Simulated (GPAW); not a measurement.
## Optical response of CdSe (Cadmoselite)

Aim: the dielectric function of CdSe (Cadmoselite), and the optical constants that follow from it. The cell comes from an older database entry, whose edges can differ from later determinations, mostly by under a per cent.

Method: DFT, LDA, plane-wave PAW (GPAW data sets), scalar-relativistic, RPA, optical limit, in GPAW 26.7.0.

The database entry behind the starting cell differs from later determinations by our own check (inner coordinate of an old entry), so it need not match the best structure at ambient conditions.

## Step 1: The starting structure

Symmetry: P6_3mc, No. 186, hexagonal system. Conventional cell: a = 4.300 Å, b = 4.300 Å, c = 7.020 Å, α = 90.00°, β = 90.00°, γ = 120.00°. Nearest to Cd lie 4 Se at 2.61 to 2.70 Å. Nearest to Se lie 4 Cd at 2.61 to 2.70 Å. Farther neighbours and most contacts between anions are not listed.

## Step 2: Ground state

First the ground state: is it a metal or has it a gap?

This step: DFT, LDA, plane-wave PAW (GPAW data sets), scalar-relativistic, ground state (GPAW 26.7.0).

File gs.py:

```python
from ase import Atoms
from ase.dft.bandgap import bandgap
from gpaw import GPAW, PW, FermiDirac

atoms = Atoms(['Cd', 'Cd', 'Se', 'Se'],
              cell=[[4.300000000016, 0.000000000000, 0.000000000000],
                    [-2.150000000008, 3.723909236286, 0.000000000000],
                    [0.000000000000, 0.000000000000, 7.020000000000]],
              scaled_positions=[[0.666666666667, 0.333333333333, 0.500000000000],
                                [0.333333333333, 0.666666666667, 0.000000000000],
                                [0.666666666667, 0.333333333333, 0.885000000000],
                                [0.333333333333, 0.666666666667, 0.385000000000]],
              pbc=[True, True, True])
atoms.calc = GPAW(mode=PW(500), xc='LDA', kpts={'size': (6, 6, 3), 'gamma': True},
                  occupations=FermiDirac(0.05), maxiter=150, txt='gs.txt')
print('energy (eV)', atoms.get_potential_energy())
print('Fermi level (eV)', atoms.calc.get_fermi_level())
print('valence electrons', atoms.calc.get_number_of_electrons())
print('gap (eV)', bandgap(atoms.calc, output=None)[0])
print('direct gap (eV)', bandgap(atoms.calc, direct=True, output=None)[0])
atoms.calc.write('gs.gpw')
```

Command:

```console
OMP_NUM_THREADS=1 python gs.py
```

Numbers of over 12 decimals in the logs are rounded to 6 here.

The log of the run:

```text
__  _  _
 | _ |_)|_||  |
 |__||  | ||/\| - 26.7.0

Versions:
  Python: 3.12.14
  ASE:    3.29.0
  Numpy:  2.5.5
  Scipy:  1.18.1
  Libxc:  7.0.0

Input parameters:
  mode=PW(ecut=500.0),
  kpts=MonkhorstPack(size=(6, 6, 3), gamma=True),
  maxiter=150,
  occupations=Occupations(name='fermi-dirac', width=0.05, fixmagmom=False),
  xc=XC(name='LDA')

Diagonalizing LCAO Hamiltonian
Converting LCAO to pw mode

            Se

        Se  Cd

        Cd

Atoms  # Å, Bohr magnetons
|   | symbol |         x |        y |        z |    initial magnetic moments |
| 0 |     Cd |  2.150000 | 1.241303 | 3.510000 | ( 0.0000,  0.0000,  0.0000) |
| 1 |     Cd | -0.000000 | 2.482606 | 0.000000 | ( 0.0000,  0.0000,  0.0000) |
| 2 |     Se |  2.150000 | 1.241303 | 6.212700 | ( 0.0000,  0.0000,  0.0000) |
| 3 |     Se | -0.000000 | 2.482606 | 2.702700 | ( 0.0000,  0.0000,  0.0000) |

Unit cell  # Å
| periodic |         x |        y |        z |  lengths |     angles |
|      yes |  4.300000 | 0.000000 | 0.000000 | 4.300000 |  90.000000 |
|      yes | -2.150000 | 3.723909 | 0.000000 | 4.300000 |  90.000000 |
|      yes |  0.000000 | 0.000000 | 7.020000 | 7.020000 | 120.000000 |

Number of symmetries: 6
Symmetry operations  # r_c * U_cc + t_c -> r_c
|   | kind |            matrix            |
| 0 |  σ   |  1, 1, 0,  0,-1, 0,  0, 0, 1 |
| 1 |  E   |  1, 0, 0,  0, 1, 0,  0, 0, 1 |
| 2 |  C3  |  0, 1, 0, -1,-1, 0,  0, 0, 1 |
| 3 |  σ   |  0,-1, 0, -1, 0, 0,  0, 0, 1 |
| 4 |  σ   | -1, 0, 0,  1, 1, 0,  0, 0, 1 |
| 5 |  C3  | -1,-1, 0,  1, 0, 0,  0, 0, 1 |

BZ-sampling:
  Number of BZ points: 108
  Number of IBZ points: 17

  Monkhorst-Pack size: [6, 6, 3]
  Monkhorst-Pack shift: [0.083333, 0.083333, 0.0]

K-points  # in reciprocal-cell coordinates
|     |                                coordinates |     weight |
|   0 | (  0.00000000,   0.00000000,   0.00000000) | 0.00925926 |
|   1 | (  0.00000000,   0.00000000,   0.33333333) | 0.01851852 |
|   2 | (  0.16666667,   0.00000000,  -0.33333333) | 0.05555556 |
|   3 | (  0.16666667,   0.00000000,   0.00000000) | 0.05555556 |
|   4 | (  0.16666667,   0.00000000,   0.33333333) | 0.05555556 |
|   5 | (  0.33333333,  -0.16666667,   0.00000000) | 0.05555556 |
|   6 | (  0.33333333,  -0.16666667,   0.33333333) | 0.11111111 |
|   7 | (  0.33333333,   0.00000000,  -0.33333333) | 0.05555556 |
|   8 | (  0.33333333,   0.00000000,   0.00000000) | 0.05555556 |
|   9 | (  0.33333333,   0.00000000,   0.33333333) | 0.05555556 |
| ... |                                            |            |
|  16 | (  0.50000000,   0.50000000,   0.33333333) | 0.05555556 |

Plane wave coefficients: 2882
Cutoff: 500.0 eV

Spin-components: 1 (collinear spins)
Bands:           26
Projectors:      22
Spin-degeneracy: 2
Datatype:        complex128

Parallelization:
  kpt:    1
  domain: 1
  band:   1

Density:
  Valence electrons: 36.0
  Components: 1
  Grid points: [24 24 40]
  Charge: 0.0  # |e|

Potential:
  Grid points: [24 24 40]

species:
  Cd:
    name:    Cadmium
    id:
    Z:       48.0
    valence: 12
    core:    36
    charge:  0.0  # [|e|]
    compensation charges:
      type: gauss
      rc: 0.38  # [Å]
      lmax: 2
    cutoffs:
      filter: 2.12  # [Å]
      core: 2.62  # [Å]
    projectors
    | kind |    occ | energy [eV] | rcut [Å] |
    |   5s |  2.000 |      -5.950 |    1.191 |
    |   5p |  0.000 |      -1.328 |    1.228 |
    |   4d | 10.000 |     -11.904 |    1.164 |
    |    s |        |      21.261 |    1.191 |
    |    p |        |      25.883 |    1.228 |
    |    d |        |      15.307 |    1.164 |

    Using partial waves for Cd as LCAO basis

  Se:
    name:    Selenium
    id:
    Z:       34.0
    valence: 6
    core:    28
    charge:  0.0  # [|e|]
    compensation charges:
      type: gauss
      rc: 0.27  # [Å]
      lmax: 2
    cutoffs:
      filter: 1.77  # [Å]
      core: 2.67  # [Å]
    projectors
    | kind |    occ | energy [eV] | rcut [Å] |
    |   4s |  2.000 |     -17.472 |    0.847 |
    |   4p |  4.000 |      -6.656 |    1.005 |
    |    s |        |       9.739 |    0.847 |
    |    p |        |      20.555 |    1.005 |
    |    d |        |       0.000 |    0.847 |

    Using partial waves for Se as LCAO basis

Reference energy: -436106.280585  # eV

eigensolver:
  PPCG
  Converge bands: occupied
  niter=2

density mixing:
  MSR1-Mixer
  Pratt-step length: 0.05
  Maximum mixing coefficient: 0.75
  Old densities: 10
  SVD Regularization: 0.005
  Good broyden scale: 1.0
  Trust region scale: 1.0
  Backstep threshold: 4.0
  History deletion threshold: 6.0
  Fourier metric: weight=20.0, sigma=0.015

occupation numbers:
  Fermi-Dirac:
    width: 0.0500  # eV

poisson solver:
  ecut: 4000.0  # eV

xc functional:
  name: None

convergence criteria:
- Maximum [total energy] change in last 3 cyles: 0.0005 eV / valence electron
- Maximum integral of absolute [dens]ity change: 0.0001 electrons / valence electron
- Maximum integral of absolute [eigenst]ate change: 4e-08 eV^2 / valence electron
maximum number of iterations: 150

SCF iterations
|iter     |      energy | eigst |  dens |
|iter:   1||  -14.570424 | -0.53 |       |
|iter:   2||  -14.424798 | -2.49 | -1.20 |
|iter:   3||  -13.888437 | -1.37 | -1.25 |
|iter:   4||  -13.875799 | -3.24 | -1.79 |
|iter:   5||  -13.873282c| -3.61 | -2.26 |
|iter:   6||  -13.873254c| -5.07 | -2.92 |
|iter:   7||  -13.873255c| -6.35 | -3.58 |
|iter:   8||  -13.873256c| -7.21 | -4.61c|
|iter:   9||  -13.873256c| -7.64c| -5.24c|

Converged in 9 steps
SCF loop duration: 16.769 s (1.863 s/step)
Energy contributions relative to reference atoms: (reference = -436106.280585)

Energy contributions:
  Kinetic:          31.587464
  Coulomb:         -28.683417
  Zero:              0.086765
  External:          0.000000
  Xc:              -16.863943
  Entropy:          -0.000250
  Spinorbit:         0.000000
  ----------------------------
  Free energy:     -13.873380
  Extrapolated:    -13.873256

dipole moment: (0.000006, 0.000010, -18.484888)  # |e|*Ang

Fermi level: 3.557
Eigenvalues  # (at kpt = [0.000, 0.000, 0.000])
| band index |      eig [eV] | occ [0-2] |
|          0 |        -9.361 |     2.000 |
|        ... |               |           |
|         10 |        -4.145 |     2.000 |
|         11 |        -3.870 |     2.000 |
|         12 |        -1.019 |     2.000 |
|         13 |         2.581 |     2.000 |
|         14 |         2.581 |     2.000 |
|         15 |         3.302 |     1.988 |
|         16 |         3.318 |     1.983 |
|         17 |         3.318 |     1.983 |
|         18 |         3.741 |     0.049 |
|         19 |         5.208 |     0.000 |
|         20 |         9.039 |     0.000 |
|         21 |         9.039 |     0.000 |
|         22 |         9.291 |     0.000 |
|         23 |        10.177 |     0.000 |
|         24 |        10.177 |     0.000 |
|         25 |        10.779 |     0.000 |

Gap: 0.423 eV
Transition (v -> c):
  (s=0, k=0, n=17, [0.00, 0.00, 0.00]) -> (s=0, k=0, n=18, [0.00, 0.00, 0.00])
No difference between direct/indirect transitions

--- standard output ---
energy (eV) -13.873256
Fermi level (eV) 3.556990
valence electrons 36.0
gap (eV) 0.422823
direct gap (eV) 0.422823
```

The job ended after 18 s (1 thread of Arm Neoverse V2, shared host; peak memory 0.18 GiB).

Numbers from this step:

| Property | Result |
| --- | --- |
| energy | -13.87 eV |
| Fermi energy | 3.557 eV |
| gap on the k-mesh | 0.4228 eV |
| direct gap on the mesh | 0.4228 eV |
| electrons | 36 |

There is a gap, 0.42 eV on this mesh (points off the mesh can give less), so no carriers' term is needed.

## Step 3: Bands for the response

At the fixed density, many empty bands are solved on the mesh of the response, since the spectrum sums over them.

This step: DFT, LDA, plane-wave PAW (GPAW data sets), scalar-relativistic, bands at fixed density (GPAW 26.7.0).

File nscf.py:

```python
from ase.dft.bandgap import bandgap
from gpaw import GPAW, FermiDirac

calc = GPAW('gs.gpw').fixed_density(kpts={'size': (12, 12, 6), 'gamma': True}, nbands=77, convergence={'bands': 71},
                                    occupations=FermiDirac(0.001), txt='nscf.txt')
print('gap (eV)', bandgap(calc, output=None)[0])
print('direct gap (eV)', bandgap(calc, direct=True, output=None)[0])
print('top band over the Fermi level (eV)', min(calc.get_eigenvalues(kpt=k)[70] for k in range(len(calc.get_ibz_k_points()))) - calc.get_fermi_level())
calc.write('full.gpw', mode='all')
```

Command:

```console
OMP_NUM_THREADS=1 python nscf.py
```

The log of the run:

```text
Diagonalizing LCAO Hamiltonian
Converting LCAO to pw mode
convergence criteria:
- Maximum integral of absolute [eigenst]ate change: 4e-08 eV^2 / valence electron
maximum number of iterations: 150

SCF iterations
|iter     |      energy | eigst |  dens |
|iter:   1||             | +3.63 |       |
|iter:   2||             | +2.39 |       |
|iter:   3||             | +1.44 |       |
|iter:   4||             | +0.57 |       |
|iter:   5||             | -0.05 |       |
|iter:   6||             | -0.57 |       |
|iter:   7||             | -1.09 |       |
|iter:   8||             | -1.53 |       |
|iter:   9||             | -2.01 |       |
|iter:  10||             | -2.44 |       |
|iter:  11||             | -2.89 |       |
|iter:  12||             | -3.32 |       |
|iter:  13||             | -3.77 |       |
|iter:  14||             | -4.19 |       |
|iter:  15||             | -4.62 |       |
|iter:  16||             | -5.03 |       |
|iter:  17||             | -5.47 |       |
|iter:  18||             | -5.88 |       |
|iter:  19||             | -6.34 |       |
|iter:  20||             | -6.75 |       |
|iter:  21||             | -7.15 |       |
|iter:  22||             | -7.48c|       |
SCF steps: 22
  __  _  _
 | _ |_)|_||  |
 |__||  | ||/\| - 26.7.0

Versions:
  Python: 3.12.14
  ASE:    3.29.0
  Numpy:  2.5.5
  Scipy:  1.18.1
  Libxc:  7.0.0

Input parameters:
  mode=PW(ecut=500.0),
  convergence={'bands': 71},
  gpts=array([24, 24, 40]),
  kpts=MonkhorstPack(size=(12, 12, 6), gamma=True),
  maxiter=150,
  nbands=77,
  occupations=Occupations(name='fermi-dirac', width=0.001, fixmagmom=False),
  parallel={},
  xc=XC(name='LDA')

--- standard output ---
gap (eV) 0.422823
direct gap (eV) 0.422823
top band over the Fermi level (eV) 30.209731
```

Run time: 12 min. Hardware: 1 thread; peak memory 0.59 GiB.

## Step 4: Dielectric function, RPA

Transitions between filled and empty bands, summed over the zone, give the optical response, so mesh, band count and broadening shape it.

The induced potential is part of this response.

This step: DFT, LDA, plane-wave PAW (GPAW data sets), scalar-relativistic, RPA, optical limit (GPAW 26.7.0).

File df.py:

```python
from gpaw.response.df import DielectricFunction

df = DielectricFunction('full.gpw', frequencies={'type': 'nonlinear', 'domega0': 0.03, 'omega2': 8},
                        ecut=80,
                        eta=0.1,
                        nbands=71,
                        txt='df.txt')
for direction in ['x', 'z']:
    df.get_dielectric_function(xc='RPA', direction=direction, filename=f'df_{direction}.csv')
```

Command:

```console
OMP_NUM_THREADS=1 python df.py
```

The log of the run:

```text
Using integrator: PointIntegrator
NonLinearFrequencyDescriptor(from 0.000 to 45.857 eV, 454 points)
Nonperiodic BCs:  [False False False]
Using integrator: PointIntegrator
NonLinearFrequencyDescriptor(from 0.000 to 45.857 eV, 454 points)
Nonperiodic BCs:  [False False False]

Calculating chi0 body with:
    Ground state adapter containing:
    Number of spins: 1
    Number of kpoints: 864
    Number of irreducible kpoints: 100
    Number of completely occupied states: 18
    Number of partially occupied states: 18

    Linear response parametrization:
    q_c: [0.0, 0.0, 0.0]
    Number of frequency points: 454
    Planewave cutoff: 80.0
    Number of bands: 71
    Number of planewaves: 185
    Broadening (eta): 0.1

Integrating chi0 body.

Symmetries of q_c:
    Direct symmetries (Uq -> q): 6
    Indirect symmetries (TUq -> q): 6
In total 12 allowed symmetries.

100 groups of equivalent kpoints. 88.425926% reduction.

Integral kind: spectral function

Calculating chi0 optical extensions with:
    Ground state adapter containing:
    Number of spins: 1
    Number of kpoints: 864
    Number of irreducible kpoints: 100
    Number of completely occupied states: 18
    Number of partially occupied states: 18

    Linear response parametrization:
    Number of frequency points: 454
    Planewave cutoff: 80.0
    Number of bands: 71
    Number of planewaves: 185
    Broadening (eta): 0.1
Integrating chi0 head and wings.

Symmetries of q_c:
    Direct symmetries (Uq -> q): 6
    Indirect symmetries (TUq -> q): 6
In total 12 allowed symmetries.

100 groups of equivalent kpoints. 88.425926% reduction.

Integral kind: spectral function wings
```

Elapsed: 85 s, on 1 thread; peak memory 0.99 GiB.

This step gave:

- electronic dielectric constant ε∞, mean over x, y and z (by symmetry where fewer were run): 10.64
- centre of weight of the strongest loss peak in the window: 15.16 eV

Some rows of df_x.csv (energy; Re and Im without local fields; Re and Im with them):

```text
0.000000, 11.495383, -0.000000, 10.621508, -0.000000
0.555532, 5.682315, 2.819903, 4.806545, 2.811042
1.143969, 8.465264, 3.439284, 7.546709, 3.353540
1.768324, 7.562335, 2.011722, 6.547409, 1.920125
2.431988, 8.246680, 3.457892, 7.105871, 3.188349
3.138794, 6.442361, 5.107707, 5.378990, 4.705704
3.893091, 6.603468, 7.490749, 5.557185, 6.441855
4.699832, 2.922512, 9.054360, 2.591522, 7.863796
5.564682, 2.648369, 6.143312, 1.438907, 4.762172
6.494155, -0.830324, 6.963124, -0.098779, 5.383943
7.495775, -2.550553, 5.773941, -0.345783, 4.982034
8.578281, -1.509025, 2.681576, -0.850904, 2.495640
9.751884, -1.053235, 1.585779, -0.746514, 1.573615
11.028587, -0.772915, 1.283891, -0.371560, 1.270698
12.422601, -0.231728, 0.819582, -0.145703, 0.810501
13.950874, -0.064397, 0.826223, 0.136314, 0.775684
15.633783, 0.048667, 0.569227, 0.249886, 0.540009
17.496047, 0.232398, 0.443711, 0.441396, 0.474210
19.567954, 0.425450, 0.357137, 0.549084, 0.375777
21.887015, 0.454510, 0.300993, 0.588325, 0.336811
24.500258, 0.545129, 0.198043, 0.633683, 0.295465
```

The Im ε has structure finer than the step of the table below, so its rows give means over 1 eV, whole bins alone (the curve runs from 0 to 25.0 eV). Peaks (eV: height): E ∥ x 0.4: 7.18, 1.1: 3.35, 1.6: 3.07, 3.1: 5.77, 4.2: 7.57, 4.7: 8.03, 6.1: 6.52; E ∥ z 0.4: 7.21, 1.1: 4.66, 3.8: 9.31, 4.2: 9.98, 4.7: 9.82, 6.1: 7.46, 7.6: 5.30.

Sum at mesh points, not converged in k; values under the direct gap are tails of Lorentzian lines. Table of Im ε by photon energy; means over each step:

```csv
photon energy (eV),E ∥ x,E ∥ z
1,1.77,2.13
2,2.50,2.41
3,4.25,3.62
4,6.65,8.22
5,6.21,5.18
6,5.56,5.63
7,4.99,4.70
8,3.72,3.67
9,2.33,2.19
10,1.49,1.52
11,1.32,1.15
12,0.884,0.865
13,0.716,0.764
14,0.716,0.815
15,0.583,0.645
16,0.475,0.489
17,0.472,0.427
18,0.457,0.390
19,0.407,0.374
20,0.391,0.412
21,0.401,0.424
22,0.338,0.374
23,0.323,0.318
24,0.310,0.322
```

The reflectivity at normal incidence has structure finer than the step of the table below, so its rows give means over 1 eV, whole bins alone (the curve runs from 0 to 25.0 eV). Peaks (eV: height): E ∥ x 0.4: 32.7, 2.9: 28.1, 4.2: 31.3, 4.7: 33.1, 7.9: 41.1, 9.3: 38.1, 11.5: 32.2; E ∥ z 0.4: 33.0, 1.1: 26.9, 4.2: 37.5, 4.8: 45.9, 6.3: 34.7, 8.0: 44.2, 10.0: 33.6.

Sum at mesh points, not converged in k. Reflectivity at normal incidence against photon energy; means over each step:

```csv
photon energy (eV),E ∥ x (%),E ∥ z (%)
1,21.1,21.2
2,22.7,22.1
3,25.6,25.6
4,29.0,33.2
5,29.0,29.0
6,27.9,27.6
7,30.8,30.4
8,37.8,38.0
9,35.4,32.7
10,30.2,31.1
11,26.7,25.3
12,24.7,20.6
13,17.1,14.1
14,13.0,11.2
15,10.5,11.9
16,8.28,9.49
17,5.04,5.76
18,4.80,4.01
19,3.95,3.04
20,2.92,2.44
21,3.31,3.05
22,2.65,2.88
23,2.22,2.16
24,2.08,2.06
```

The loss function −Im 1/ε at q → 0 has structure finer than the step of the table below, so its rows give means over 0.5 eV, whole bins alone (the curve runs from 0 to 25.0 eV). Peaks (eV: height): E ∥ x 13.34: 1.53, 15.73: 1.56; E ∥ z 5.08: 0.344, 13.34: 1.38, 15.73: 1.64, 20.57: 0.838.

Sum at mesh points, not converged in k; values under the direct gap are tails of Lorentzian lines. Table of loss function −Im 1/ε at q → 0 by energy loss; means over each step:

```csv
energy loss (eV),E ∥ x,E ∥ z
0.5,0.0514,0.0500
1.0,0.0293,0.0406
1.5,0.0387,0.0344
2.0,0.0373,0.0479
2.5,0.0481,0.0443
3.0,0.0655,0.0507
3.5,0.0664,0.0513
4.0,0.0948,0.0886
4.5,0.114,0.114
5.0,0.156,0.243
5.5,0.175,0.180
6.0,0.151,0.130
6.5,0.180,0.178
7.0,0.199,0.219
7.5,0.200,0.207
8.0,0.237,0.239
8.5,0.319,0.330
9.0,0.331,0.404
9.5,0.441,0.437
10.0,0.582,0.561
10.5,0.647,0.676
11.0,0.688,0.809
11.5,0.800,0.916
12.0,1.06,1.16
12.5,1.25,1.22
13.0,1.37,1.28
13.5,1.37,1.24
14.0,1.29,1.06
14.5,1.51,1.29
15.0,1.46,1.43
15.5,1.46,1.48
16.0,1.48,1.59
16.5,1.21,1.36
17.0,1.02,1.16
17.5,1.09,1.11
18.0,1.03,0.927
18.5,1.02,0.899
19.0,0.936,0.783
19.5,0.869,0.728
20.0,0.753,0.650
20.5,0.805,0.786
21.0,0.858,0.782
21.5,0.802,0.792
22.0,0.729,0.774
22.5,0.683,0.724
23.0,0.654,0.628
23.5,0.637,0.613
24.0,0.633,0.635
24.5,0.596,0.598
```

The Im ε, E ∥ x has structure finer than the step of the table below, so its rows give means over 1 eV, whole bins alone (the curve runs from 0 to 25.0 eV). Peaks (eV: height): without local fields 0.4: 7.21, 1.1: 3.44, 1.6: 3.20, 3.1: 6.38, 4.2: 8.64, 4.7: 9.45, 6.1: 9.63; with local fields 0.4: 7.18, 1.1: 3.35, 1.6: 3.07, 3.1: 5.77, 4.2: 7.57, 4.7: 8.03, 6.1: 6.52.

Sum at mesh points, not converged in k; values under the direct gap are tails of Lorentzian lines. Table of Im ε, E ∥ x by photon energy; means over each step:

```csv
photon energy (eV),without local fields,with local fields
1,1.81,1.77
2,2.67,2.50
3,4.82,4.25
4,7.70,6.65
5,7.38,6.21
6,7.83,5.56
7,6.53,4.99
8,3.61,3.72
9,2.24,2.33
10,1.54,1.49
11,1.27,1.32
12,0.815,0.884
13,0.771,0.716
14,0.783,0.716
15,0.664,0.583
16,0.502,0.475
17,0.510,0.472
18,0.398,0.457
19,0.387,0.407
20,0.384,0.391
21,0.339,0.401
22,0.290,0.338
23,0.257,0.323
24,0.239,0.310
```

Optical constants at common wavelengths, from n + ik = √ε:

```csv
wavelength (nm),n x,k x,R (%) x,1/α x,n z,k z,R (%) z,1/α z
1064,2.73,0.611,23.6,139 nm,2.54,0.835,23.2,101 nm
800,2.84,0.430,24.0,148 nm,2.77,0.251,22.4,253 nm
450,2.88,0.551,25.0,65 nm,2.88,0.564,25.1,63 nm
405,2.73,1.051,27.3,31 nm,2.64,0.526,21.9,61 nm
308,2.64,1.342,29.9,18 nm,2.86,1.447,32.7,17 nm
248,1.98,1.522,29.3,13 nm,1.14,1.459,32.0,14 nm
193,1.74,1.710,33.3,9.0 nm,1.70,1.723,33.7,8.9 nm
```

Below the direct gap, k and the depth come from the tails of the Lorentzian lines, not from transitions.

Rows near the edge hang on the gap, which this functional as a rule makes too small, and phonon-assisted absorption is left out.

## Step 5: Summary of results

| Property | Result |
| --- | --- |
| electronic dielectric constant ε∞, mean over x, y and z (by symmetry where fewer were run) (RPA) | 10.6 |
| centre of weight of the strongest loss peak in the window, first axis | 15.2 eV |

At this level (LDA, RPA) CdSe has a mean ε∞ = 10.6 and n = 2.63 at 1550 nm (E ∥ x). On the mesh the gap is 0.42 eV and the least direct gap 0.42 eV. Local fields change the static value along x from 11.49 to 10.62 (-8 %). The static values by axis are 10.62 (x), 10.67 (z). Excitons and phonon-assisted transitions are missing; LDA gaps are as a rule too small, which pulls the onset down and ε∞ up. In this version of GPAW the matrix elements of the optical limit are incomplete, which can lower ε − 1 by up to a tenth where first-row anions or d states rule, and shift it by more in d metals. The sum runs over mesh points 0.15 Å⁻¹ apart with no interpolation, so peaks are partly noise of the mesh; over so small a direct gap single mesh points weigh heavily, so ε∞, n and their changes from run to run can be far off.

[Machine, clock and banner lines and Python warnings are left out of the logs.]

[Logs are printed without paths, hosts, clocks, repeated set-up lines and the standing remarks that a program may print on its own settings, such as how far it seeks lower states.]

[Hosts, paths, dates, database ids (printed as entryN), source tags and the programs' standing remarks are cut or masked in the printed files.]
